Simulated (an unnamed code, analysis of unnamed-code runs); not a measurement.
# monolayer SrBi2O4 with Zr_Sr

We look for the structure, spin, formation energy and gap states of neutral Zr_Sr in monolayer SrBi2O4. Model: a cell of 84 host atoms with 1 Sr taken out and 1 Zr put in.

Calculated with the unnamed code; plane-wave PAW DFT, PBE; supercells relaxed in a periodic cell with vacuum, the primitive cell and the final single points with the Coulomb interaction cut along the normal.

### Step 1. Starting point

The cell holds 84 atoms: 11 Sr, 24 Bi, 48 O and 1 Zr. Cell: a = 13.082 Å, b = 13.117 Å, c = 40.000 Å, α = 90.0°, β = 90.0°, γ = 90.0°. It derives from SrBi2O4 (SrBi2O4 monolayer (from C2/m)), repeated 2×3×1. Vacuum lies along c. Nearest the centre at fractional (0.500, 0.667, 0.494): Zr71 at 0.09 Å, O37 at 2.53 Å, O78 at 2.56 Å, O41 at 2.63 Å, O27 at 2.63 Å, O82 at 2.71 Å, O68 at 2.71 Å, O77 at 2.76 Å.

Structure file:

```xyz
84
Lattice="13.0820 0.0000 0.0000 0.0000 13.1167 0.0000 0.0000 0.0000 40.0000" Properties=species:S:1:pos:R:3
Sr    0.0317    0.0000   19.8577
Sr    3.3698    2.1861   20.1423
Bi    4.0072    0.0000   23.2227
Bi    2.2293    0.0000   16.9159
Bi    5.9353    2.1861   16.7773
Bi    1.1723    2.1861   23.0841
O     0.0545    0.0000   17.0155
O     2.4266    0.0000   18.9458
O     4.4731    0.0000   21.2326
O     1.8444    0.0000   23.2287
O     3.3470    2.1861   22.9845
O     0.9749    2.1861   21.0542
O     5.4694    2.1861   18.7674
O     1.5571    2.1861   16.7713
Sr    0.0317    4.3722   19.8577
Sr    3.3698    6.5583   20.1423
Bi    4.0072    4.3722   23.2227
Bi    2.2293    4.3722   16.9159
Bi    5.9353    6.5583   16.7773
Bi    1.1723    6.5583   23.0841
O     0.0545    4.3722   17.0155
O     2.4266    4.3722   18.9458
O     4.4731    4.3722   21.2326
O     1.8444    4.3722   23.2287
O     3.3470    6.5583   22.9845
O     0.9749    6.5583   21.0542
O     5.4694    6.5583   18.7674
O     1.5571    6.5583   16.7713
Sr    0.0317    8.7444   19.8577
Sr    3.3698   10.9305   20.1423
Bi    4.0072    8.7444   23.2227
Bi    2.2293    8.7444   16.9159
Bi    5.9353   10.9305   16.7773
Bi    1.1723   10.9305   23.0841
O     0.0545    8.7444   17.0155
O     2.4266    8.7444   18.9458
O     4.4731    8.7444   21.2326
O     1.8444    8.7444   23.2287
O     3.3470   10.9305   22.9845
O     0.9749   10.9305   21.0542
O     5.4694   10.9305   18.7674
O     1.5571   10.9305   16.7713
Sr    6.5727    0.0000   19.8577
Sr    9.9108    2.1861   20.1423
Bi   10.5482    0.0000   23.2227
Bi    8.7703    0.0000   16.9159
Bi   12.4763    2.1861   16.7773
Bi    7.7133    2.1861   23.0841
O     6.5956    0.0000   17.0155
O     8.9676    0.0000   18.9458
O    11.0141    0.0000   21.2326
O     8.3854    0.0000   23.2287
O     9.8880    2.1861   22.9845
O     7.5159    2.1861   21.0542
O    12.0104    2.1861   18.7674
O     8.0981    2.1861   16.7713
Sr    6.5727    4.3722   19.8577
Sr    9.9108    6.5583   20.1423
Bi   10.5482    4.3722   23.2227
Bi    8.7703    4.3722   16.9159
Bi   12.4763    6.5583   16.7773
Bi    7.7133    6.5583   23.0841
O     6.5956    4.3722   17.0155
O     8.9676    4.3722   18.9458
O    11.0141    4.3722   21.2326
O     8.3854    4.3722   23.2287
O     9.8880    6.5583   22.9845
O     7.5159    6.5583   21.0542
O    12.0104    6.5583   18.7674
O     8.0981    6.5583   16.7713
Zr    6.5727    8.7444   19.8577
Sr    9.9108   10.9305   20.1423
Bi   10.5482    8.7444   23.2227
Bi    8.7703    8.7444   16.9159
Bi   12.4763   10.9305   16.7773
Bi    7.7133   10.9305   23.0841
O     6.5956    8.7444   17.0155
O     8.9676    8.7444   18.9458
O    11.0141    8.7444   21.2326
O     8.3854    8.7444   23.2287
O     9.8880   10.9305   22.9845
O     7.5159   10.9305   21.0542
O    12.0104   10.9305   18.7674
O     8.0981   10.9305   16.7713
```

The cell's shortest repeat is 13.1 Å.

### Step 2. The perfect sheet

One layer is cut from the bulk crystal and relaxed, atoms and in-plane cell, with the Coulomb interaction cut along the normal so that the layer doesn't feel its images.

The input, cell/input.yaml:

```yaml
crystal:
  lattice:
    - [6.209386, 0.0, 0.0]
    - [0.0, 4.339061, 0.0]
    - [0.0, 0.0, 30.637225]
  atoms:
    - { symbol: Sr, position: [0.0, 0.0, 0.4926087] }
    - { symbol: Sr, position: [0.5200311, 0.5, 0.5073913] }
    - { symbol: Bi, position: [0.5870242, 0.0, 0.6083196] }
    - { symbol: Bi, position: [0.3871836, 0.0, 0.4031004] }
    - { symbol: Bi, position: [0.9330069, 0.5, 0.3916804] }
    - { symbol: Bi, position: [0.1328475, 0.5, 0.5968996] }
    - { symbol: O, position: [0.038116, 0.0, 0.4003282] }
    - { symbol: O, position: [0.387479, 0.0, 0.4692759] }
    - { symbol: O, position: [0.6890299, 0.0, 0.5447634] }
    - { symbol: O, position: [0.2413504, 0.0, 0.6017174] }
    - { symbol: O, position: [0.4819151, 0.5, 0.5996718] }
    - { symbol: O, position: [0.1325521, 0.5, 0.5307241] }
    - { symbol: O, position: [0.8310012, 0.5, 0.4552366] }
    - { symbol: O, position: [0.2786807, 0.5, 0.3982826] }
  periodic: [true, true, false]
basis:
  ecutwfc: 420
  xc_grid: 2
hamiltonian:
  xc: pbe
kpoints:
  mp_grid: { grid: [6, 8, 1] }
scf:
  occupations: { method: fermi_dirac, width: 0.02 }
  max_iter: 100
relax:
  f_tol: 0.005
  max_steps: 60
  cell: {}
output:
  forces: true
checkpoint:
  write: "../cell.run"
  compress: false
  write_wavefunctions: false
  write_every: 100000
```

The run is started by

```sh
$ dft run input.yaml --threads 4 --pin off --max-ram 13189MiB --backend cpu --events-out ev --progress --plain --runs-dir out
```

Numbers of over 12 decimals in the logs are rounded to 6 here.

Log:

```text
[... repeated set-up lines and file paths are left out, and long positions are rounded to six places ...]
Warning: crystal.periodic: the lattice vector that does not repeat stood 0.000° off the slab's normal, 30.637 Å along it as the deck builds it. [...]
crystal.periodic: the lattice vector that does not repeat stood 0.000° off the slab's normal, 30.637 Å along it as the deck builds it. [...]
Engine: dft, aarch64-unknown-linux-gnu
Pseudopotentials: kind: paw
Pseudopotential: Sr, paw, valence charge 10, recommended cutoff 420 eV (normal), Sr.paw
Pseudopotential: Bi, paw, valence charge 15, recommended cutoff 420 eV (normal), Bi.paw
Pseudopotential: O, paw, valence charge 6, recommended cutoff 420 eV (normal), O.paw
Functional definition: PBE
  parameter kappa = 0.804
  parameter beta = 0.066725
  exchange = pbe_x(kappa = kappa, mu = beta*pi^2/3)
  correlation = pbe_c(beta = beta)
Crystal: 14 atoms, lattice volume = 998.893 Å³
Basis set: ecut = 420 eV, 19541 PW (Γ), exchange–correlation on 90×60×500 points (8 copies of the dense FFT grid, shifted against one another)
Bands: 78, of which v1, the nominal top of the filled ones, is band 64 counted from 1 (63 counted from 0)
Symmetry: 4 space group operations
Space group: P21/m (ITA 11), of the structure as read, at distance tolerance 1.0e-4 Å
k-points: 20 of 48
Non-local potential: Sr, projectors of the file, l = 0: 3, l = 1: 2, l = 2: 2
Non-local potential: Bi, projectors of the file, l = 0: 2, l = 1: 2, l = 2: 2, l = 3: 2
Non-local potential: O, projectors of the file, l = 0: 2, l = 1: 2, l = 2: 1
PAW form: soft (Blöchl's): semilocal exchange-correlation on the pseudo side does not see the compensation charge
PAW one-centre angular grid: Sr, 110 points (default); XC on 64 Gauss nodes
PAW one-centre angular grid: Bi, 590 points (default); XC on 64 Gauss nodes
PAW one-centre angular grid: O, 110 points (default); XC on 64 Gauss nodes
Initial density: superposition of atomic densities (neutral atoms: chi_scale 0, normalization atom), corrected by the library's trained network
Initial wavefunctions: pseudopotential atomic-orbital guess
Functional: x = pbe(κ = 0.804, μ = 0.219515), c = pbe(β = 0.066725)
SCF iter   1: F=—  HF=-61218.123726 eV  |F-HF|=—  |Δ(HF+E_count)|=         —  Δρ=1.39e-3  dr2=3.97e-2  ethr=1.77e-3  ⟨swp⟩=14.1  Hψ=10414  notcnv=0  defer=26
preconditioner: auto → Resta (q_TF=auto, 1.937 Å⁻¹)  ε∞=1.6  [insulator: Δε(μ)=2.975 eV  Ē_g=16.729 eV  σ=0.020 eV  W_gap=1.00  n_scr=126 (ndim 8)  ℏωp=13.1 eV  f_vac=0.722  D(μ)=0.00/eV (n_scr^D=0)  ε∞_Penn≈1.6  vacuum switching on, ρ_ref=2.0e-2 e/Å³]
[...]
SCF converged after 7 iterations
Free energy (F): -61218.212612 eV
Harris-Foulkes:  -61218.212612 eV  (|F-HF|=2.12e-7)
Internal energy: -61218.212612 eV  (E = F + TS)
E sigma→0 (E₀):  -61218.212612 eV
Fermi energy:    -3.337060 eV
--- Per-component energies (eV) ---
  E_band       = -2180.524040
  E_kinetic    = 3094.057889
  E_local      = -334989.462325  (includes V_loc(G=0)·N_el)
  E_nonlocal   = 3046.267174
  E_hartree    = 164920.988809
  E_xc         = -1541.006252
  E_vxc        = -1652.475742  (∫ρ·V_xc dr)
  E_paw        = -49312.608487  (= ΣΔE_a)
  E_vpaw       = -1520.908156  (= ΣTr[D̂ρ^β])
  E_aug_tail   = 0.017694  (compensation charges beyond the density's cutoff)
  E_ewald      = 153563.532885
  E_smearing   = -0.000000  (= −TS)
  E_closure    = 0.000000  (closes the sum)
  Σ components = -61218.212612   (vs F -61218.212612, Δ=0.00e0)
--- Forces (eV/Å), atoms counted from 1 ---
  atom   1  Sr     0.00019722    -0.00000000    -0.00019875
  atom   2  Sr    -0.00019722     0.00000000     0.00019875
  atom   3  Bi    -0.00238491    -0.00000000    -0.00273197
  atom   4  Bi    -0.00095696    -0.00000000     0.00370044
  atom   5  Bi     0.00238491     0.00000000     0.00273197
  atom   6  Bi     0.00095696     0.00000000    -0.00370044
  atom   7  O     -0.00207025    -0.00000000    -0.00034023
  atom   8  O      0.00059926    -0.00000000    -0.00366860
  atom   9  O      0.00014100    -0.00000000     0.00273024
  atom  10  O     -0.00134611    -0.00000000     0.00001031
  atom  11  O      0.00207025     0.00000000     0.00034023
  atom  12  O     -0.00059926     0.00000000     0.00366860
  atom  13  O     -0.00014100     0.00000000    -0.00273024
  atom  14  O      0.00134611     0.00000000    -0.00001031
  max |Σ_I F_I| component: 4.86e-19 eV/Å
--- 2D stress c σ (N/m, compression-positive) ---
        0.014003       0.000000      -0.000000
        0.000000      -0.008210      -0.000000
       -0.000000      -0.000000       0.000000
  P = ½ c Tr σ = 0.0029 N/m
--- Relaxed structure (15 steps of the walk, 14 accepted, 3 SCFs on fresh bases) ---
  F+E_penalty+E_count = -61218.21261189 eV   max|allowed force component| = 3.700e-3 eV/Å   (the final SCF, on the basis selected at the relaxed cell)
  cell:  # Å, volume = 1060.2806 Å³
    - [6.541004, 0, 0]
    - [0, 4.372217, 0]
    - [0, 0, 37.07444782844]
  atoms:
    - { symbol: Sr, position: [0.004847, 0, 0.409347] }
    - { symbol: Sr, position: [0.515184, 0.5, 0.417023] }
    - { symbol: Bi, position: [0.612632, 0, 0.500111] }
    - { symbol: Bi, position: [0.340813, 0, 0.330000] }
    - { symbol: Bi, position: [0.907399, 0.5, 0.326260] }
    - { symbol: Bi, position: [0.179218, 0.5, 0.496371] }
    - { symbol: O, position: [0.008340, 0, 0.332685] }
    - { symbol: O, position: [0.370988, 0, 0.384751] }
    - { symbol: O, position: [0.683860, 0, 0.446431] }
    - { symbol: O, position: [0.281981, 0, 0.500272] }
    - { symbol: O, position: [0.511691, 0.5, 0.493686] }
    - { symbol: O, position: [0.149043, 0.5, 0.441619] }
    - { symbol: O, position: [0.836171, 0.5, 0.379939] }
    - { symbol: O, position: [0.238050, 0.5, 0.326098] }
```

The job ended after 9 min (4 threads of Arm Neoverse V1, shared host; peak memory 2.7 GiB).

The in-plane vectors went from 6.209 and 4.339 Å, as in the bulk, to 6.541 and 4.372 Å; the layer is 6.46 Å thick between its outer atoms.

### Step 3. Does the sheet stay flat and symmetric?

The defect-free supercell is relaxed from atoms displaced by 0.08 Å at random. A buckling or a charge-density wave of the sheet itself would otherwise be counted to the defect.

The input, pristine.relax/input.yaml:

```yaml
crystal:
  lattice:
    - [13.0820076846, 0.0, 0.0]
    - [0.0, 13.116651248, 0.0]
    - [0.0, 0.0, 18.0]
  atoms:
    - { symbol: Sr, position: [0.0024236403, 0.0, 0.4920954138] }
    - { symbol: Sr, position: [0.2575919097, 0.1666666667, 0.5079045862] }
    - { symbol: Bi, position: [0.3063162174, 0.0, 0.6790399079] }
    - { symbol: Bi, position: [0.1704063032, 0.0, 0.3286634101] }
[... 74 atom lines left out ...]
    - { symbol: O, position: [0.8419298213, 0.6666666667, 0.568476035] }
    - { symbol: O, position: [0.640990413, 0.6666666667, 0.6793727895] }
    - { symbol: O, position: [0.7558457196, 0.8333333333, 0.6658064048] }
    - { symbol: O, position: [0.5745214248, 0.8333333333, 0.558565486] }
    - { symbol: O, position: [0.9180857287, 0.8333333333, 0.431523965] }
    - { symbol: O, position: [0.619025137, 0.8333333333, 0.3206272105] }
basis:
  ecutwfc: 420
  xc_grid: 2
hamiltonian:
  xc: pbe
kpoints:
  mp_grid: { grid: [1, 1, 1] }
scf:
  occupations: { method: fermi_dirac, width: 0.01 }
  max_iter: 100
output:
  forces: true
relax:
  f_tol: 0.015
  max_steps: 100
  random_displacement: { amplitude: 0.08, seed: 8590 }
```

Log:

```text
[...]
Crystal: 84 atoms, lattice volume = 3088.658 Å³
Basis set: ecut = 420 eV, 60325 PW (Γ), exchange–correlation on 180×180×250 points (8 copies of the dense FFT grid, shifted against one another)
Bands: 468, of which v1, the nominal top of the filled ones, is band 384 counted from 1 (383 counted from 0)
Symmetry: 1 space group operations
k-points: 1
[...]
SCF iter   1: F=—  HF=-367305.738986 eV  |F-HF|=—  |Δ(HF+E_count)|=         —  Δρ=2.46e-3  dr2=3.18e-1  ethr=1.77e-3  ⟨swp⟩=7.0  Hψ=2047  notcnv=0  defer=43
[...]
SCF iter   8: F=-367305.761648 eV  HF=-367305.761646 eV  |F-HF|=1.90e-6  |Δ(HF+E_count)|=   1.06e-5  Δρ=9.81e-6  dr2=2.84e-6  ethr=7.32e-10  ⟨swp⟩=4.0  Hψ=1492  notcnv=0
SCF 1 converged in 8 iterations: F = -367305.761648 eV  dr2 = 2.84e-6
[...]
- { symbol: Bi, position: [0.089227, 0.500022, 0.670868] }
[...]
- { symbol: Sr, position: [0.001635, 0.666692, 0.491549] }
    - { symbol: Sr, position: [0.257257, 0.833356, 0.507759] }
[...]
- { symbol: Sr, position: [0.501682, 1.7596802435723e-5, 0.491690] }
    - { symbol: Sr, position: [0.757286, 0.166696, 0.507876] }
[...]
- { symbol: Sr, position: [0.501677, 0.333366, 0.491669] }
    - { symbol: Sr, position: [0.757287, 0.500030, 0.507860] }
[...]
- { symbol: Sr, position: [0.501696, 0.666687, 0.491703] }
    - { symbol: Sr, position: [0.757294, 0.833349, 0.507867] }
    - { symbol: Bi, position: [0.805926, 0.666675, 0.678985] }
    - { symbol: Bi, position: [0.669747, 0.666710, 0.328590] }
    - { symbol: Bi, position: [0.953072, 0.833337, 0.320434] }
    - { symbol: Bi, position: [0.589417, 0.833331, 0.671077] }
[...]
- { symbol: O, position: [0.755690, 0.833338, 0.663827] }
    - { symbol: O, position: [0.573968, 0.833307, 0.558323] }
    - { symbol: O, position: [0.917389, 0.833355, 0.430970] }
    - { symbol: O, position: [0.618532, 0.833377, 0.318358] }
[key lines of the parts left out:]
SCF converged after 8 iterations
Free energy (F): -367308.924002 eV
Fermi energy:    2.719245 eV
```

Wall time 2.6 min (4 threads); peak memory 3.9 GiB; 10 min of CPU time.

At the zone centre alone the symmetric supercell lies within 5 meV an atom of the primitive cell's dense mesh.

It ends 0.020 eV below the symmetric cell, so the symmetric sheet is kept as the host.

### Step 4. Band edges against the vacuum level

With the interaction cut along the normal, the potential far from the sheet is the zero of energy, so band edges and defect states of different cells share one scale, as long as a cell has no dipole along the normal.

The input, host/input.yaml:

```yaml
crystal:
  lattice:
    - [6.5410038423, 0.0, 0.0]
    - [0.0, 4.3722170827, 0.0]
    - [0.0, 0.0, 40.0]
  atoms:
    - { symbol: Sr, position: [0.0048472805, 0.0, 0.4964429362] }
    - { symbol: Sr, position: [0.5151838195, 0.5, 0.5035570638] }
    - { symbol: Bi, position: [0.6126324348, 0.0, 0.5805679586] }
    - { symbol: Bi, position: [0.3408126064, 0.0, 0.4228985345] }
    - { symbol: Bi, position: [0.9073986652, 0.5, 0.4194320414] }
    - { symbol: Bi, position: [0.1792184936, 0.5, 0.5771014655] }
    - { symbol: O, position: [0.0083396607, 0.0, 0.4253871178] }
    - { symbol: O, position: [0.3709882503, 0.0, 0.4736455313] }
    - { symbol: O, position: [0.6838596427, 0.0, 0.5308142158] }
    - { symbol: O, position: [0.2819808259, 0.0, 0.5807177553] }
    - { symbol: O, position: [0.5116914393, 0.5, 0.5746128822] }
    - { symbol: O, position: [0.1490428497, 0.5, 0.5263544687] }
    - { symbol: O, position: [0.8361714573, 0.5, 0.4691857842] }
    - { symbol: O, position: [0.2380502741, 0.5, 0.4192822447] }
  periodic: [true, true, false]
basis:
  ecutwfc: 420
  xc_grid: 2
hamiltonian:
  xc: pbe
kpoints:
  mp_grid: { grid: [2, 3, 1] }
  band_path: { path: [VBM, CBM], npoints: 1 }
scf:
  occupations: { method: fixed }
  max_iter: 100
output:
  forces: true
  eigenvalues: true
  write_potential: true
  volumetric_format: npy
```

Log:

```text
[...]
Crystal: 14 atoms, lattice volume = 1143.948 Å³
Basis set: ecut = 420 eV, 22319 PW (Γ), exchange–correlation on 90×60×540 points (8 copies of the dense FFT grid, shifted against one another)
Bands: 78, of which v1, the nominal top of the filled ones, is band 64 counted from 1 (63 counted from 0)
Symmetry: 4 space group operations
[...]
k-points: 4 of 6
[...]
SCF iter   1: F=—  HF=-61218.145652 eV  |F-HF|=—  |Δ(HF+E_count)|=         —  Δρ=1.50e-3  dr2=3.62e-2  ethr=1.77e-3  ⟨swp⟩=6.8  Hψ=1440  notcnv=0  defer=46
[...]
SCF iter   9: F=-61218.150600 eV  HF=-61218.150600 eV  |F-HF|=3.50e-8  |Δ(HF+E_count)|=   1.13e-7  Δρ=2.17e-6  dr2=4.59e-8  ethr=7.81e-11  ⟨swp⟩=37.2  Hψ=4587  notcnv=0
SCF 1 converged in 9 iterations: F = -61218.150600 eV  dr2 = 4.59e-8
[...]
NSCF: frozen V_eff on 16 k-points
[...]
SCF converged after 9 iterations
Free energy (F): -61218.150600 eV
[...]
Internal energy: -61218.150600 eV  (E = F + TS)
E sigma→0 (E₀):  -61218.150600 eV
Fermi energy:    -4.743106 eV
[...]
--- Forces (eV/Å), atoms counted from 1 ---
  atom   1  Sr     0.00563757     0.00000000     0.00088456
  atom   2  Sr    -0.00563757     0.00000000    -0.00088456
  atom   3  Bi    -0.02530150     0.00000000     0.01833170
  atom   4  Bi    -0.00284869     0.00000000     0.01428932
  atom   5  Bi     0.02530150     0.00000000    -0.01833170
  atom   6  Bi     0.00284869     0.00000000    -0.01428932
  atom   7  O     -0.02596742     0.00000000     0.05606108
  atom   8  O     -0.00120303     0.00000000    -0.00186542
  atom   9  O     -0.00063867     0.00000000     0.01562054
  atom  10  O     -0.00549483     0.00000000     0.03211282
  atom  11  O      0.02596742     0.00000000    -0.05606108
  atom  12  O      0.00120303     0.00000000     0.00186542
  atom  13  O      0.00063867     0.00000000    -0.01562054
  atom  14  O      0.00549483     0.00000000    -0.03211282
  max |Σ_I F_I| component: 7.81e-18 eV/Å
--- Band table (eV) ---
[...]
[... further k-points left out ...]
  ° read free of the cell's end (the report's vacuum.weakly_bound_levels)
```

Wall time 60 s (4 threads); peak memory 2.3 GiB.

The band edges were searched for over the zone, on the density of this mesh. The valence top lies 4.74 eV and the conduction bottom 1.93 eV below the vacuum level: a gap of 2.81 eV.

(Continued in part 2 of 3.)

[Logs are printed without paths, hosts, clocks, repeated set-up lines and the standing remarks that a program may print on its own settings, such as how far it seeks lower states.]

[Hosts, paths, dates, database ids (printed as entryN), source tags and the programs' standing remarks are cut or masked in the printed files.]

[Maps of the electrostatic potential energy from the unnamed code leave out the sawtooth potential of an applied field or a dipole correction, so their vacuum need not be flat.]
